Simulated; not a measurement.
## Charge state −1 of C_Si (site 2) in SiC (P6_3mc)

One charge state (−1) of a antisite in SiC (P6_3mc), run in a cell of 108 host atoms with 1 Si taken out and 1 C put in.

Method: plane-wave PAW DFT, r2SCAN; relaxation and single points of a defect supercell at fixed charge in a uniform background.

## (1) The starting structure

The cell holds 108 atoms: 53 Si and 55 C. Cell: a = 9.236 Å, b = 9.236 Å, c = 15.108 Å, α = 90.0°, β = 90.0°, γ = 120.0°. It derives from SiC (space group P6_3mc). Nearest the centre at fractional (0.556, 0.444, 0.667): C51 at 0.00 Å, C45 at 1.88 Å, C93 at 1.88 Å, C57 at 1.88 Å, C59 at 1.89 Å, Si15 at 3.08 Å, Si39 at 3.08 Å, Si3 at 3.08 Å. The cell carries charge −1.

Known beforehand: the electronic dielectric constant, (7.09, 7.09, 7.35), and the static one, (10.43, 10.43, 10.95), computed on the host (DFPT, PBEsol, on the r2SCAN cell), and a cell off the functional's own equilibrium shifts the ionic part.

The cell's shortest repeat is 9.2 Å.

The run is spin-polarised, with the moment locked to 1 μB.

## (2) Relaxing the atoms, r2SCAN

Each atom starts 0.05 Å or so off its site in a random direction: a symmetric start keeps its symmetry, and would miss off-centre moves and Jahn–Teller distortions. Forces are taken at one point at (¼, ¼, ¼). The cell holds 1 electron more than the neutral one, with a uniform background that keeps it neutral on the whole. The electron count is odd, so at least one spin is unpaired; this run locks the moment at 1 μB.

The input, qm1_M1.relax/input.yaml:

```yaml
crystal:
  lattice:
    - [9.23599493, 0.0, 0.0]
    - [-4.61799746, 7.99860624, 0.0]
    - [0.0, 0.0, 15.1078644]
  atoms:
    - { symbol: Si, position: [0.11111111, 0.22222222, 0.8329854] }
    - { symbol: Si, position: [0.22222222, 0.11111111, 0.3329854] }
    - { symbol: Si, position: [0.22222222, 0.11111111, 0.66650102] }
[... 5 atom lines left out ...]
    - { symbol: C, position: [0.11111111, 0.22222222, 0.70799668] }
[... 1 atom line left out ...]
    - { symbol: C, position: [0.22222222, 0.11111111, 0.54152848] }
[... 3 atom lines left out ...]
    - { symbol: Si, position: [0.22222222, 0.44444444, 0.66650102] }
[... 5 atom lines left out ...]
    - { symbol: C, position: [0.11111111, 0.55555556, 0.70799668] }
[... 1 atom line left out ...]
    - { symbol: C, position: [0.22222222, 0.44444444, 0.54152848] }
[... 5 atom lines left out ...]
    - { symbol: Si, position: [0.0, 0.66666667, 0.49972248] }
[... 1 atom line left out ...]
    - { symbol: C, position: [0.0, 0.66666667, 0.87436694] }
[... 1 atom line left out ...]
    - { symbol: C, position: [0.11111111, 0.88888889, 0.70799668] }
[... 3 atom lines left out ...]
    - { symbol: Si, position: [0.44444444, 0.22222222, 0.8329854] }
[... 1 atom line left out ...]
    - { symbol: Si, position: [0.55555556, 0.11111111, 0.66650102] }
[... 1 atom line left out ...]
    - { symbol: Si, position: [0.33333333, 0.0, 0.49972248] }
[... 1 atom line left out ...]
    - { symbol: C, position: [0.33333333, 0.0, 0.87436694] }
[... 1 atom line left out ...]
    - { symbol: C, position: [0.44444444, 0.22222222, 0.70799668] }
[... 1 atom line left out ...]
    - { symbol: C, position: [0.55555556, 0.11111111, 0.54152848] }
[... 1 atom line left out ...]
    - { symbol: Si, position: [0.44444444, 0.55555556, 0.8329854] }
    - { symbol: Si, position: [0.55555556, 0.44444444, 0.3329854] }
    - { symbol: C, position: [0.55555556, 0.44444444, 0.66650102] }
[... 1 atom line left out ...]
    - { symbol: Si, position: [0.33333333, 0.33333333, 0.49972248] }
[... 1 atom line left out ...]
    - { symbol: C, position: [0.33333333, 0.33333333, 0.87436694] }
    - { symbol: C, position: [0.33333333, 0.33333333, 0.37436694] }
    - { symbol: C, position: [0.44444444, 0.55555556, 0.70799668] }
[... 1 atom line left out ...]
    - { symbol: C, position: [0.55555556, 0.44444444, 0.54152848] }
[... 3 atom lines left out ...]
    - { symbol: Si, position: [0.55555556, 0.77777778, 0.66650102] }
[... 1 atom line left out ...]
    - { symbol: Si, position: [0.33333333, 0.66666667, 0.49972248] }
[... 1 atom line left out ...]
    - { symbol: C, position: [0.33333333, 0.66666667, 0.87436694] }
[... 1 atom line left out ...]
    - { symbol: C, position: [0.44444444, 0.88888889, 0.70799668] }
[... 1 atom line left out ...]
    - { symbol: C, position: [0.55555556, 0.77777778, 0.54152848] }
[... 1 atom line left out ...]
    - { symbol: Si, position: [0.77777778, 0.22222222, 0.8329854] }
[... 7 atom lines left out ...]
    - { symbol: C, position: [0.77777778, 0.22222222, 0.70799668] }
[... 3 atom lines left out ...]
    - { symbol: Si, position: [0.77777778, 0.55555556, 0.8329854] }
[... 1 atom line left out ...]
    - { symbol: Si, position: [0.88888889, 0.44444444, 0.66650102] }
[... 1 atom line left out ...]
    - { symbol: Si, position: [0.66666667, 0.33333333, 0.49972248] }
[... 1 atom line left out ...]
    - { symbol: C, position: [0.66666667, 0.33333333, 0.87436694] }
    - { symbol: C, position: [0.66666667, 0.33333333, 0.37436694] }
    - { symbol: C, position: [0.77777778, 0.55555556, 0.70799668] }
[... 1 atom line left out ...]
    - { symbol: C, position: [0.88888889, 0.44444444, 0.54152848] }
[... 1 atom line left out ...]
    - { symbol: Si, position: [0.77777778, 0.88888889, 0.8329854] }
[... 1 atom line left out ...]
    - { symbol: Si, position: [0.88888889, 0.77777778, 0.66650102] }
[... 1 atom line left out ...]
    - { symbol: Si, position: [0.66666667, 0.66666667, 0.49972248] }
[... 1 atom line left out ...]
    - { symbol: C, position: [0.66666667, 0.66666667, 0.87436694] }
    - { symbol: C, position: [0.66666667, 0.66666667, 0.37436694] }
    - { symbol: C, position: [0.77777778, 0.88888889, 0.70799668] }
[... 1 atom line left out ...]
    - { symbol: C, position: [0.88888889, 0.77777778, 0.54152848] }
    - { symbol: C, position: [0.77777778, 0.88888889, 0.04152848] }
  host:
    repeats: [3, 3, 1]
    atoms:
      - { symbol: Si, position: [0.33333333, 0.66666667, 0.8329854] }
      - { symbol: Si, position: [0.66666667, 0.33333333, 0.3329854] }
      # ... 10 more atoms of the perfect host
total_charge: -1
basis:
  ecutwfc: 500
  xc_grid: 2
hamiltonian:
  xc: r2scan
  pseudopotentials: { kind: paw, paw: { folder: soft_1 } }
kpoints:
  mp_grid: { grid: [1, 1, 1], shift: [0.25, 0.25, 0.25] }
magnetization:
  spin_polarized: true
  initial_magnetization: 1
  spin_locking: { lock_magnetization: hard }
scf:
  occupations: { method: fixed }
  max_iter: 100
output:
  forces: true
  charged_corrections:
    epsilon: [7.09, 7.09, 7.35]
    static_epsilon: [10.43, 10.43, 10.95]
    defect_position: [0.555556, 0.444444, 0.666501]
relax:
  f_tol: 0.02
  max_steps: 80
  random_displacement: { amplitude: 0.05, seed: 8781 }
checkpoint:
  write: "../qm1_M1.relax.run"
  compress: false
  write_wavefunctions: true
  write_every: 100000
```

Run with:

```bash
dft run input.yaml --threads 8 --pin off --max-ram 15073MiB --backend cpu --events-out ev --progress --plain --runs-dir out
```

Numbers of over 12 decimals in the logs are rounded to 6 here.

Output:

```text
[... repeated set-up lines and file paths are left out, and long positions are rounded to six places ...]
Warning: This run holds its total moment fixed (magnetization.spin_locking.lock_magnetization: hard) and mixes its density by anderson or broyden (scf.mixing.algorithm, typed or taken by auto). [...]
Engine: dft, aarch64-unknown-linux-gnu
Pseudopotentials: kind: paw
Pseudopotential: Si, paw, valence charge 4, recommended cutoff 500 eV (meta_gga), soft_1/Si.paw
Pseudopotential: C, paw, valence charge 4, recommended cutoff 500 eV (meta_gga), soft_1/C.paw
Functional definition: r2SCAN
  parameter k0 = 0.174
  parameter k1 = 0.065
  parameter a1 = 4.9479
  exchange = r2scan_x(k0 = k0, k1 = k1, a1 = a1)
  correlation = r2scan_c
Crystal: 108 atoms, lattice volume = 1116.095 Å³
Basis set: ecut = 500 eV, 28399 PW (Γ), exchange–correlation on 144×144×240 points (8 copies of the dense FFT grid, shifted against one another)
Bands: 325, of which v1, the nominal top of the filled ones, is band 217 counted from 1 (216 counted from 0)
Symmetry: 1 space group operations
k-points: 1
Non-local potential: Si, projectors of the file, l = 0: 2, l = 1: 2, l = 2: 1
Non-local potential: C, projectors of the file, l = 0: 2, l = 1: 2, l = 2: 1
PAW form: soft (Blöchl's): semilocal exchange-correlation on the pseudo side does not see the compensation charge
PAW frozen core: Si, regenerated for the run's functional (the file was generated under x = pbe(κ = 0.804, μ = 0.219515), c = pbe(β = 0.066725))
PAW frozen core: C, regenerated for the run's functional (the file was generated under x = pbe(κ = 0.804, μ = 0.219515), c = pbe(β = 0.066725))
PAW one-centre angular grid: Si, 302 points (default); XC on 160 Gauss nodes
PAW one-centre angular grid: C, 302 points (default); XC on 219 of its mesh's 2255 points in the sphere
Initial density: superposition of atomic densities (chi_scale 0.1, normalization cell)
Starting moments: Σ|m| = 1 μB on 108 of 108 sites
Initial wavefunctions: pseudopotential atomic-orbital guess
Functional: x = r2scan, c = r2scan; τ floored in thin density (d = 2e-4 eV/Å³)
SCF iter   1: F=—  HF=-47797.732814 eV  |F-HF|=—  |Δ(HF+E_count)|=         —  Δρ=7.12e-2 (↑7.06e-2 ↓7.12e-2)  dr2=2.77e2  dr2_τ=7.31e0  dr2_m=4.63e-3  M=1.000 μB ∫|m|=1.001 μB  β_m=1.20  ethr=3.10e-3  ⟨swp⟩=5.0  Hψ=2226  notcnv=0  defer=208
preconditioner: auto → Resta (q_TF=auto, 2.330 Å⁻¹)  ε∞=3.9  [insulator: Δε(μ)=0.118 eV  Ē_g=13.689 eV  n_scr=244 (ndim 8)  ℏωp=23.1 eV  f_vac=0.000  ε∞_Penn≈3.9]
spin=Collinear: Resta preconditioning applied to the charge; magnetization (m = ρ↑ − ρ↓) channel mixes plain (no charge-response kernel on spin).
SCF iter   2: F=—  HF=-47743.550394 eV  |F-HF|=—  |Δ(HF+E_count)|=    5.42e1  Δρ=4.13e-2 (↑4.12e-2 ↓4.13e-2)  dr2=8.98e1  dr2_τ=3.82e-1  dr2_m=1.75e-4  M=1.000 μB ∫|m|=1.093 μB  β_m=1.20  ethr=3.10e-3  ⟨swp⟩=3.0  Hψ=1113  notcnv=0  defer=211  κ⁻¹=1.0e0(r=1)
SCF iter   3: F=—  HF=-47727.122189 eV  |F-HF|=—  |Δ(HF+E_count)|=    1.64e1  Δρ=1.59e-2 (↑1.59e-2 ↓1.59e-2)  dr2=7.94e0  dr2_τ=3.52e-2  dr2_m=1.84e-4  M=1.000 μB ∫|m|=1.172 μB  β_m=1.20  ethr=3.10e-3  ⟨swp⟩=3.0  Hψ=1004  notcnv=0  defer=210  κ⁻¹=6.3e-2(r=2)
SCF iter   4: F=—  HF=-47727.810990 eV  |F-HF|=—  |Δ(HF+E_count)|=   6.89e-1  Δρ=1.03e-2 (↑1.03e-2 ↓1.03e-2)  dr2=2.69e0  dr2_τ=1.48e-2  dr2_m=6.60e-5  M=1.000 μB ∫|m|=1.159 μB  β_m=1.20  ethr=1.83e-3  ⟨swp⟩=3.0  Hψ=925  notcnv=0  defer=213  κ⁻¹=4.4e-3(r=3)
SCF iter   5: F=—  HF=-47728.251629 eV  |F-HF|=—  |Δ(HF+E_count)|=   4.41e-1  Δρ=1.86e-3 (↑1.86e-3 ↓1.86e-3)  dr2=1.35e-1  dr2_τ=1.49e-3  dr2_m=1.11e-4  M=1.000 μB ∫|m|=1.134 μB  β_m=1.20  ethr=6.21e-4  ⟨swp⟩=3.0  Hψ=859  notcnv=0  defer=213  κ⁻¹=2.7e-4(r=4)
SCF iter   6: F=—  HF=-47728.265317 eV  |F-HF|=—  |Δ(HF+E_count)|=   1.37e-2  Δρ=6.53e-4 (↑6.24e-4 ↓6.53e-4)  dr2=1.36e-2  dr2_τ=1.08e-4  dr2_m=6.78e-5  M=1.000 μB ∫|m|=1.142 μB  β_m=1.20  ethr=3.11e-5  ⟨swp⟩=2.0  Hψ=773  notcnv=0  defer=213  κ⁻¹=6.1e-5(r=5)
SCF iter   7: F=—  HF=-47728.267053 eV  |F-HF|=—  |Δ(HF+E_count)|=   1.74e-3  Δρ=4.95e-4 (↑4.95e-4 ↓4.93e-4)  dr2=6.39e-3  dr2_τ=4.04e-5  dr2_m=5.62e-6  M=1.000 μB ∫|m|=1.141 μB  β_m=1.20  ethr=3.15e-6  ⟨swp⟩=3.0  Hψ=881  notcnv=0  defer=213  κ⁻¹=6.3e-6(r=6)
SCF iter   8: F=—  HF=-47728.268451 eV  |F-HF|=—  |Δ(HF+E_count)|=   1.40e-3  Δρ=1.28e-4 (↑1.16e-4 ↓1.28e-4)  dr2=1.04e-3  dr2_τ=2.85e-6  dr2_m=2.04e-5  M=1.000 μB ∫|m|=1.140 μB  β_m=1.20  ethr=1.48e-6  ⟨swp⟩=2.0  Hψ=979  notcnv=0  defer=213  κ⁻¹=1.7e-6(r=7)
SCF iter   9: F=—  HF=-47728.268608 eV  |F-HF|=—  |Δ(HF+E_count)|=   1.57e-4  Δρ=7.32e-5 (↑7.32e-5 ↓7.22e-5)  dr2=4.40e-4  dr2_τ=1.30e-6  dr2_m=4.24e-6  M=1.000 μB ∫|m|=1.140 μB  β_m=1.20  ethr=2.41e-7  ⟨swp⟩=2.5  Hψ=877  notcnv=0  defer=213  κ⁻¹=3.9e-7(r=8)
SCF iter  10: F=—  HF=-47728.268646 eV  |F-HF|=—  |Δ(HF+E_count)|=   3.80e-5  Δρ=2.42e-5 (↑2.42e-5 ↓2.24e-5)  dr2=5.61e-5  dr2_τ=1.34e-7  dr2_m=1.58e-6  M=1.000 μB ∫|m|=1.140 μB  β_m=1.20  ethr=1.02e-7  ⟨swp⟩=2.0  Hψ=769  notcnv=0  defer=213  κ⁻¹=1.3e-7(r=8)
SCF iter  11: F=—  HF=-47728.268648 eV  |F-HF|=—  |Δ(HF+E_count)|=   1.85e-6  Δρ=1.52e-5 (↑1.51e-5 ↓1.52e-5)  dr2=1.10e-5  dr2_τ=4.19e-8  dr2_m=9.00e-8  M=1.000 μB ∫|m|=1.140 μB  β_m=1.20  ethr=1.30e-8  ⟨swp⟩=2.5  Hψ=823  notcnv=0  defer=213  κ⁻¹=7.1e-7(r=8)
SCF iter  12: F=-47728.268645 eV  HF=-47728.268645 eV  |F-HF|=3.30e-7  |Δ(HF+E_count)|=   2.96e-6  Δρ=6.94e-6 (↑6.94e-6 ↓6.89e-6)  dr2=1.58e-6  dr2_τ=9.00e-9  dr2_m=3.30e-8  M=1.000 μB ∫|m|=1.140 μB  ethr=2.31e-9  ⟨swp⟩=3.5  Hψ=1500  notcnv=0
SCF 1 converged in 12 iterations: F = -47728.268645 eV  dr2 = 1.58e-6
  greatest PAW one-centre occupation: 0.672 electrons in one spin orbital (limit 2), on the C atom at site 59 (counted from 0), in its partial waves of l = 0
relax step   1: F+E_penalty+E_count = -47728.26864459 eV  Δ(F+E_penalty+E_count) = +0.000e0 eV  max|allowed force component| = 2.541e0 eV/Å  Δτ_max = 0.0000 Å  (12 SCF iters, dr2 threshold 1.00e-5 eV, accepted)
[... the SCF cycles and remarks between the steps are left out from here to the last step ...]
relax step   2: F+E_penalty+E_count = -47731.60481613 eV  Δ(F+E_penalty+E_count) = -3.336e0 eV  max|allowed force component| = 1.650e0 eV/Å  Δτ_max = 0.1593 Å  (9 SCF iters, dr2 threshold 1.00e-4 eV, accepted)
relax step   3: F+E_penalty+E_count = -47732.76170285 eV  Δ(F+E_penalty+E_count) = -1.157e0 eV  max|allowed force component| = 3.032e-1 eV/Å  Δτ_max = 0.1048 Å  (9 SCF iters, dr2 threshold 1.00e-4 eV, accepted)
[...]
SCF iter   4: F=—  HF=-47732.780285 eV  |F-HF|=—  |Δ(HF+E_count)|=   1.96e-5  Δρ=2.63e-5 (↑2.60e-5 ↓2.63e-5)  dr2=2.86e-5  dr2_τ=7.25e-8  dr2_m=4.54e-8  M=1.000 μB ∫|m|=1.147 μB  β_m=1.20  ethr=4.02e-8  ⟨swp⟩=2.0  Hψ=765  notcnv=0  defer=208  κ⁻¹=3.3e-2(r=3)
SCF iter   5: F=—  HF=-47732.779838 eV  |F-HF|=—  |Δ(HF+E_count)|=   4.47e-4  Δρ=1.08e-5 (↑1.08e-5 ↓1.07e-5)  dr2=5.84e-6  dr2_τ=1.57e-8  dr2_m=1.79e-8  M=1.000 μB ∫|m|=1.147 μB  β_m=1.20  ethr=6.61e-9  ⟨swp⟩=2.0  Hψ=769  notcnv=0  defer=208  κ⁻¹=8.6e-4(r=4)
SCF iter   6: F=—  HF=-47732.779838 eV  |F-HF|=—  |Δ(HF+E_count)|=   7.19e-7  Δρ=5.05e-6 (↑5.05e-6 ↓4.53e-6)  dr2=1.93e-6  dr2_τ=4.43e-9  dr2_m=4.99e-8  M=1.000 μB ∫|m|=1.147 μB  β_m=1.20  ethr=1.35e-9  ⟨swp⟩=2.0  Hψ=767  notcnv=0  defer=208  κ⁻¹=2.3e-4(r=5)
SCF iter   7: F=—  HF=-47732.779839 eV  |F-HF|=—  |Δ(HF+E_count)|=   2.19e-7  Δρ=2.88e-6 (↑2.88e-6 ↓2.86e-6)  dr2=3.80e-7  dr2_τ=1.29e-9  dr2_m=2.22e-9  M=1.000 μB ∫|m|=1.147 μB  β_m=1.20  ethr=4.45e-10  ⟨swp⟩=2.5  Hψ=768  notcnv=0  defer=208  κ⁻¹=1.0e-4(r=6)
SCF iter   8: F=—  HF=-47732.779839 eV  |F-HF|=—  |Δ(HF+E_count)|=   7.92e-8  Δρ=1.10e-6 (↑1.10e-6 ↓1.09e-6)  dr2=1.28e-7  dr2_τ=2.28e-10  dr2_m=2.37e-9  M=1.000 μB ∫|m|=1.147 μB  β_m=1.20  ethr=2.31e-11  ⟨swp⟩=4.0  Hψ=1811  notcnv=0  κ⁻¹=3.0e-5(r=7)
SCF iter   9: F=-47732.779839 eV  HF=-47732.779839 eV  |F-HF|=8.51e-10  |Δ(HF+E_count)|=   1.35e-8  Δρ=4.14e-7 (↑4.14e-7 ↓4.12e-7)  dr2=8.35e-9  dr2_τ=3.36e-11  dr2_m=8.47e-11  M=1.000 μB ∫|m|=1.147 μB  ethr=2.31e-11  ⟨swp⟩=3.0  Hψ=1416  notcnv=0
SCF 6 converged in 9 iterations: F = -47732.779839 eV  dr2 = 8.35e-9
relax step   6: F+E_penalty+E_count = -47732.77983863 eV  Δ(F+E_penalty+E_count) = -1.985e-3 eV  max|allowed force component| = 1.500e-2 eV/Å  Δτ_max = 0.0054 Å  (9 SCF iters, accepted)
NSCF: frozen V_eff on 1 k-points
the band table was solved once a step of the walk had ended and its energy, with any forces and stress, was formed, with the checks that follow a solve (3395 applications of the Hamiltonian). They found nothing against the state; [...]
iter 1 solved again at ethr=1.91e-12 eV; its pass at ethr=3.10e-3 eV (dr2=8.28e-9 eV) is discarded
SCF iter   1: F=—  HF=-47732.779839 eV  |F-HF|=—  |Δ(HF+E_count)|=         —  Δρ=4.14e-7 (↑4.14e-7 ↓4.12e-7)  dr2=8.28e-9  dr2_τ=3.35e-11  dr2_m=8.42e-11  M=1.000 μB ∫|m|=1.147 μB  β_m=1.20  ethr=1.91e-12  ⟨swp⟩=2.0  Hψ=2215  notcnv=0
SCF iter   2: F=-47732.779839 eV  HF=-47732.779839 eV  |F-HF|=5.97e-10  |Δ(HF+E_count)|=   1.03e-9  Δρ=3.04e-7 (↑2.99e-7 ↓3.04e-7)  dr2=3.70e-9  dr2_τ=1.47e-11  dr2_m=6.33e-12  M=1.000 μB ∫|m|=1.147 μB  ethr=1.91e-12  ⟨swp⟩=2.0  Hψ=1002  notcnv=0
SCF 7 converged in 2 iterations: F = -47732.779839 eV  dr2 = 3.70e-9
NSCF: frozen V_eff on 1 k-points
the band table was solved once a step of the walk had ended and its energy, with any forces and stress, was formed, with the checks that follow a solve (2087 applications of the Hamiltonian). They found nothing against the state; [...]
SCF converged after 2 iterations
Stability not checked: this state was not tested for a lower state beside it, because the mixer in use, unlike msr1, does not test its closes by its own steps (another_mixer; see scf.mixing.algorithm and scf.lower_state_search)
Magnetization: 1.0000 μB (217.0000 up, 216.0000 down)
Absolute magnetization: 1.1507 μB (∫|ρ↑−ρ↓|, with the PAW one-centre terms)
Spin contamination: 0.0007 ħ² per cell (⟨S²⟩ above its minimum at these occupations)
Per-site moments (μB) at R_I (Å): [(0.00162732, 0.776025), (0.00168847, 0.775902), (0.00298973, 0.774195), [... 105 left out ...]
Free energy (F): -47732.779839 eV
Harris-Foulkes:  -47732.779839 eV  (|F-HF|=5.97e-10)
Internal energy: -47732.779839 eV  (E = F + TS)
E sigma→0 (E₀):  -47732.779839 eV
Fermi energy:    12.048892 (↑ 12.048892, ↓ 9.068471) eV
--- Per-component energies (eV) ---
  E_band       = 1338.247575
  E_kinetic    = 7239.759511
  E_local      = -5225.827181  (includes V_loc(G=0)·N_el)
  E_nonlocal   = 2380.005576
  E_hartree    = 1764.873286
  E_xc         = -5471.085891
  E_vxc        = -6375.008696  (∫ρ·V_xc dr)
  E_paw        = -33055.317698  (= ΣΔE_a)
  E_vpaw       = -508.244273  (= ΣTr[D̂ρ^β])
  E_aug_tail   = 0.000792  (compensation charges beyond the density's cutoff)
  E_vtau       = 297.815186  (kinetic-family band-sum trace: ∫τ·v_τ [+ j·A + Jᵃ·Aᵃ] dr)
  E_ewald      = -15359.774716
  E_core_change = -5.413518  (= ΣΔE_core)
  E_smearing   = -0.000000  (= −TS)
  E_closure    = -0.000000  (closes the sum)
  E_deformation_potential = -17.965725  (in the stress; not in F)
  Σ components = -47732.779839   (vs F -47732.779839, Δ=0.00e0)
--- Forces (eV/Å), atoms counted from 1 ---
  atom   1  Si     0.00077859     0.00078715     0.00070371
  atom   2  Si     0.00172945    -0.00109399    -0.00104235
  atom   3  Si     0.00130813     0.00424589     0.00028063
  [... 11 atoms left out ...]
  atom  15  Si     0.00349111     0.00172159     0.00257567
  [... 23 atoms left out ...]
  atom  39  Si    -0.00212651     0.00107915     0.00306379
  [... 5 atoms left out ...]
  atom  45  C      0.00172501    -0.01499376     0.00338628
  [... 5 atoms left out ...]
  atom  51  C     -0.00007999     0.00631415    -0.01317581
  [... 5 atoms left out ...]
  atom  57  C     -0.01244404     0.00414719     0.00238535
  [... 1 atom left out ...]
  atom  59  C      0.00165359    -0.00244224     0.00827184
  [... 3 atoms left out ...]
  atom  63  Si    -0.00097993    -0.00043333     0.00187659
  [... 29 atoms left out ...]
  atom  93  C      0.00497071     0.00224665     0.00245423
  [... 5 atoms left out ...]
  atom  99  Si    -0.00111448    -0.00022991    -0.00068484
  [... 9 atoms left out ...]
  max |Σ_I F_I| component: 6.78e-2 eV/Å
--- Charged-cell corrections in eV (Makov–Payne, q = -1.000 e, ε = [10.430, 10.430, 10.950]) ---
  F (periodic)     = -47732.779839  (uncorrected; the corrections below are reported, never added to it)
  E_corr1          = +0.166523  (monopole, q²α_M/2ε̄L, of the cell on which ε is isotropic)
  F Makov-Payne    = -47732.613316  (F + E_corr1; no measured alignment; for a localised charge, not one spread in a band: unchecked)
  no potential alignment in this run, which stands beside a crystal: run the host's input off dft write-host-input, and read the two finished runs by dft place-levels (neither reads a slab, a wire or a sheet, whose cell leaves a vacuum)
--- Band table (eV) ---
  k-point 0 ↑: bands = ["-6.6780", "-6.3547", "-6.1338", "-6.0125", [... 317 left out ...] "17.9698", "18.0184", "18.0419", "18.0671"]
  k-point 0 ↓: bands = ["-6.6602", "-6.3383", "-6.1189", "-5.9968", [... 317 left out ...] "17.9869", "18.0366", "18.0620", "18.0846"]
--- Relaxed structure (6 steps of the walk, 5 accepted, 0 SCFs on fresh bases) ---
  F+E_penalty+E_count = -47732.77983863 eV   max|allowed force component| = 1.500e-2 eV/Å
  atoms:
    - { symbol: Si, position: [0.112088, 0.221235, 0.832996] }
    - { symbol: Si, position: [0.221863, 0.113074, 0.333919] }
    - { symbol: Si, position: [0.225523, 0.115576, 0.666311] }
    [... 11 atoms left out ...]
    - { symbol: Si, position: [0.225283, 0.443699, 0.665961] }
    [... 23 atoms left out ...]
    - { symbol: Si, position: [0.557506, 0.115582, 0.666501] }
    [... 5 atoms left out ...]
    - { symbol: C, position: [0.456681, 0.245123, 0.703829] }
    [... 5 atoms left out ...]
    - { symbol: C, position: [0.555916, 0.444533, 0.666385] }
    [... 5 atoms left out ...]
    - { symbol: C, position: [0.456228, 0.544106, 0.703865] }
    [... 1 atom left out ...]
    - { symbol: C, position: [0.555410, 0.445022, 0.555623] }
    [... 3 atoms left out ...]
    - { symbol: Si, position: [0.556587, 0.775071, 0.665957] }
    [... 29 atoms left out ...]
    - { symbol: C, position: [0.755061, 0.543487, 0.703805] }
    [... 5 atoms left out ...]
    - { symbol: Si, position: [0.884811, 0.774864, 0.666332] }
    [... 9 atoms left out ...]
```

It took 4.5 min on 8 threads of Arm Neoverse V1, shared host; peak memory 5.4 GiB; 35 min of CPU time.

[end of part 1 of 2]

[Logs are printed without paths, hosts, clocks, repeated set-up lines and the standing remarks that a program may print on its own settings, such as how far it seeks lower states.]

[Hosts, paths, dates, database ids (printed as entryN), source tags and the programs' standing remarks are cut or masked in the printed files.]

[A defect's name tells the site on which it was built; relaxed atoms can leave that site.]

[For some hosts the program warned that the k-mesh of the response run may be too coarse for force constants and the static dielectric constant; such warnings are not shown here.]
